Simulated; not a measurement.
# Charge state 0 of V_Ge in ThGeO4 (I4_1/amd), part 3 of 3

One charge state (0) of a vacancy in ThGeO4 (I4_1/amd), run in a cell of 48 host atoms with 1 Ge taken out.

Plane-wave PAW DFT, PBEsol and r2SCAN; relaxation and single points of a defect supercell.

So far: Starting point; Relaxing the atoms, PBEsol; Levels and charges at this geometry.

### Step 4. Levels and charges at this geometry, r2SCAN

Level of this step: plane-wave PAW DFT, r2SCAN; single point of a neutral defect supercell on the structure relaxed with PBEsol.

r2SCAN on the same structure is run to see how far the result rests on the functional, though not on the errors that semilocal functionals share; the sampling changes too, to the zone centre alone, so differences hold both changes. This run also reports how far each state near the gap is spread, and the spin density at the nuclei.

The sampling is now the zone centre alone.

q0_M2.r2scan/input.yaml

```yaml
crystal:
  checkpoint: "../q0_M2.relax.run"
  host: checkpoint
basis:
  ecutwfc: 500
  xc_grid: 2
hamiltonian:
  xc: r2scan
kpoints:
  mp_grid: { grid: [1, 1, 1] }
magnetization:
  spin_polarized: true
  initial_magnetization: 2
  spin_locking: { lock_magnetization: hard }
scf:
  occupations: { method: fermi_dirac, width: 0.01 }
  max_iter: 60
output:
  forces: true
  eigenvalues: true
  charged_corrections:
    epsilon: [3.93, 3.93, 4.27]
    static_epsilon: [14.55, 14.55, 13.71]
    defect_position: [0.5, 0.5, 0.5]
  eigenstates: { localisation: true }
  populations: true
  efg: {}
  band_densities: [{ bands: [v1, v1] }, { bands: [c1, c1] }]
  write_density: true
  write_potential: true
  volumetric_format: npy
checkpoint:
  write: "../q0_M2.r2scan.run"
  compress: false
  write_wavefunctions: false
  write_every: 100000
```

Run with:

```bash
$ dft run input.yaml --threads 4 --pin off --max-ram 7536MiB --backend cpu --events-out ev --progress --plain --runs-dir out
```

Numbers of over 12 decimals in the logs are rounded to 6 here.

What it wrote:

```text
[...]
Warning: This run holds its total moment fixed (magnetization.spin_locking.lock_magnetization: hard) and mixes its density by anderson or broyden (scf.mixing.algorithm, typed or taken by auto). [...]
[...]
Crystal: 47 atoms, lattice volume = 684.155 Å³
Basis set: ecut = 500 eV, 17343 PW (Γ), exchange–correlation on 144×144×150 points (8 copies of the dense FFT grid, shifted against one another)
Bands: 241, of which v1, the nominal top of the filled ones, is band 193 counted from 1 (192 counted from 0)
Symmetry: 1 space group operations
[...]
k-points: 1
[...]
Starting moments: Σ|m| = 2 μB on 2 of 47 sites
[...]
--- Löwdin populations: 47 sites ---
  site symbol       q [e]    m [muB]
     0     Th     10.6515    -0.0011
     1     Th     10.7196    -0.0373
  [... 1 atom left out ...]
     3     Th     10.6844    -0.0091
  [... 13 atoms left out ...]
    17      O      6.2831     0.8572
  [... 1 atom left out ...]
    19      O      6.6411    -0.0577
  [... 4 atoms left out ...]
    24      O      6.6407     0.0457
  [... 3 atoms left out ...]
    28      O      6.2822     0.8598
  [... 3 atoms left out ...]
    32      O      6.3689     0.4994
  [... 5 atoms left out ...]
    38      O      6.6633     0.0039
  [... 2 atoms left out ...]
    41      O      6.6632     0.0044
  [... 3 atoms left out ...]
    45      O      6.3786    -0.4012
  [... 1 atom left out ...]
  spilling = 0.003930 (of n_electrons = 386.000000)
--- Band densities, each state counted as filled ---
  window                                       electrons  max residual (eV)  cut levels
  bands: [v1, v1]                    1.000000 + 1.000000             1.8e-4           0
  bands: [c1, c1]                    1.000000 + 1.000000             8.0e-5           0
[key lines of the parts left out:]
SCF converged after 38 iterations
Magnetization: 2.0000 μB (194.0000 up, 192.0000 down)
Free energy (F): -154320.021910 eV
Fermi energy:    7.207716 (↑ 7.183373, ↓ 7.238668) eV
```

It took 1.9 min on 4 threads of Arm Neoverse V1, shared host; peak memory 1.9 GiB; 7.1 min of CPU time.

Under r2SCAN at the zone centre alone the largest force component on this structure is 1.26 eV/Å, so it isn't at rest in these settings.

Under r2SCAN at the zone centre alone, the highest filled state is spin down, spread over 17 of 47 atoms, and the lowest empty one, 0.35 eV above it, is spin up, spread over 5 of 47 atoms.

The largest moments in the atoms' spheres: O29 0.79, O18 0.79, O33 0.47, O46 -0.37, O44 0.07, O20 -0.05 μB.

Isotropic hyperfine couplings from the contact spin densities (Fermi contact term with core polarisation, no dipolar part), the largest:

| atom | isotope | distance from the centre (Å) | contact spin density (e/Å³) | A (MHz) |
| --- | --- | --- | --- | --- |
| Th6 | 229Th | 3.87 | 5.66 | 60.4 |
| Th8 | 229Th | 3.90 | -4.67 | -49.8 |
| O29 | 17O | 1.90 | 0.885 | -39.8 |
| O18 | 17O | 1.89 | 0.885 | -39.7 |
| Th2 | 229Th | 3.23 | 2.93 | 31.2 |

Spin density in the bc plane at fractional x = 0.500, through the centre, with atoms of Th and O within 0.45 Å of it.

Values in units of 1e-1 e/Å³, 13 rows by 16 columns, each cell a mean:
```
0.0 0.0 0.0 0.0 0.0 0.0 0.0 0.0 0.0 0.0 0.0 0.0 0.0 0.0 0.0 0.0
0.0 0.0 0.0 0.0 0.0 0.0 0.0 0.0 0.0 0.0 0.0 0.0 0.0 0.0 0.0 0.0
0.0 0.0 0.1 0.8 0.5 0.0 0.0 0.0 0.0 0.0 0.0 0.0 0.0 0.0 0.0 0.0
0.0 0.0 0.1 1.8 6.5 2.3 0.2 0.0 0.0 0.0 0.0 0.0 0.0 0.0 0.0 0.0
0.0 0.0 0.0 0.0 1.0 9.3 2.3 0.1 0.0 0.0 0.0 0.0 0.0 0.0 0.0 0.0
0.1 0.1 0.1 0.0 0.0 0.3 0.5 0.1 0.0 0.0 0.4 1.5 0.1 0.1 0.0 0.0
0.0 0.1 0.0 0.1 0.0 0.0 0.0 0.0 0.0 0.2 2.8 5.9 1.6 0.0 0.0 0.0
0.0 0.0 0.0 0.0 0.0 0.0 0.0 0.0 0.0 0.0 0.3 0.8 0.1 0.0 0.0 0.0
0.0 0.0 0.0 0.0 0.0 0.0 0.0 0.0 0.0 0.0 0.0 0.0 0.0 0.0 0.0 0.0
0.0 0.0 0.0 0.0 0.0 0.0 0.0 0.0 0.0 0.0 0.0 0.0 0.0 0.0 0.0 0.0
0.0 0.0 0.0 0.0 0.0 0.0 0.0 0.0 0.0 0.0 0.0 0.0 0.0 0.0 0.0 0.0
0.0 0.0 0.0 0.0 0.0 0.0 0.0 0.0 0.0 0.0 0.0 0.0 0.0 0.0 0.0 0.0
0.0 0.0 0.0 0.0 0.0 0.0 0.0 0.0 0.0 0.0 0.0 0.0 0.0 0.0 0.0 0.0
```
Columns run along b (9.7 Å), rows up along c (10.2 Å). Atoms in or near the plane, at fractional coordinates: Th at (0.50, 0.00), O at (0.30, 0.69), O at (0.12, 0.56), O at (0.70, 0.49).

From the caveats of place-levels on the PBEsol run of this state at a 2×2×2 shifted mesh, each cut to its opening words:

- charge 0 (2 μB): its alignment with the host at atomic sites is doubtful: the cell is too small to show whether the defect's potential has decayed: take a larger one
- charge 0 (2 μB): flagged: stability check not made

### Step 5. What came out

| Item | Value |
| --- | --- |
| charge | 0 |
| total moment | 2.00 μB, locked in the input |
| energy gained in the first finished relaxation of this state as set up | 1.48 eV, from the randomly displaced start |
| largest displacement from the ideal sites (PBEsol) | 0.20 Å |
| atoms nearest to the centre (PBEsol) | O 1.89, O 1.90, O 1.90, O 1.91, Th 3.18, Th 3.23 Å |
| states at the filling edge (PBEsol, 2×2×2 shifted mesh) | filled in part |
| largest moment in an atom's sphere (PBEsol, 2×2×2 shifted mesh) | 0.67 μB on O29; 1 other comes within a tenth of that |
| highest filled state at the first k-point (r2SCAN, zone centre alone) | spin down, spread over 17 of 47 atoms |
| lowest empty state at the first k-point (r2SCAN, zone centre alone) | 0.35 eV above it, spin up, spread over 5 of 47 atoms |
| largest moment in an atom's sphere (r2SCAN, zone centre alone) | 0.79 μB on O29; 1 other comes within a tenth of that |

What this shows: At charge 0 the cell relaxes by 1.48 eV from its start (a figure that depends in part on that start) in its first finished relaxation; after the last one (PBEsol) atoms stand up to 0.20 Å from the ideal sites; at the first k-point (r2SCAN, zone centre alone) the highest filled state is spread over 17 of 47 atoms and the lowest empty one lies 0.35 eV above it. place-levels (PBEsol) holds charge 0 at 2 μB (lowest) and 0 μB (0.19 eV over the lowest), and puts (0/−1) at 0.07 eV above the valence top, with a gap of 3.90 eV. The energy fell by 1.479 eV from the randomly displaced start; against the sites as typed, O29 ends farthest off, by 0.20 Å, once the mean shift is taken out. Under PBEsol at a 2×2×2 shifted mesh the largest force component on this structure is 0.24 eV/Å, so it isn't at rest in these settings. Under PBEsol at a 2×2×2 shifted mesh, some levels at the filling edge are filled in part, under a smearing of 0.01 eV. What this leaves open (PBEsol results): PBEsol makes the gap too small and tends to spread out bound carriers; spin–orbit coupling, which can matter with heavy atoms, is left out; force components of up to 0.24 eV/Å remain in a run at the final settings.

[Logs are printed without paths, hosts, clocks, repeated set-up lines and the standing remarks that a program may print on its own settings, such as how far it seeks lower states.]

[Hosts, paths, dates, database ids (printed as entryN), source tags and the programs' standing remarks are cut or masked in the printed files.]

[A defect's name tells the site on which it was built; relaxed atoms can leave that site.]

[For some hosts the program warned that the k-mesh of the response run may be too coarse for force constants and the static dielectric constant; such warnings are not shown here.]
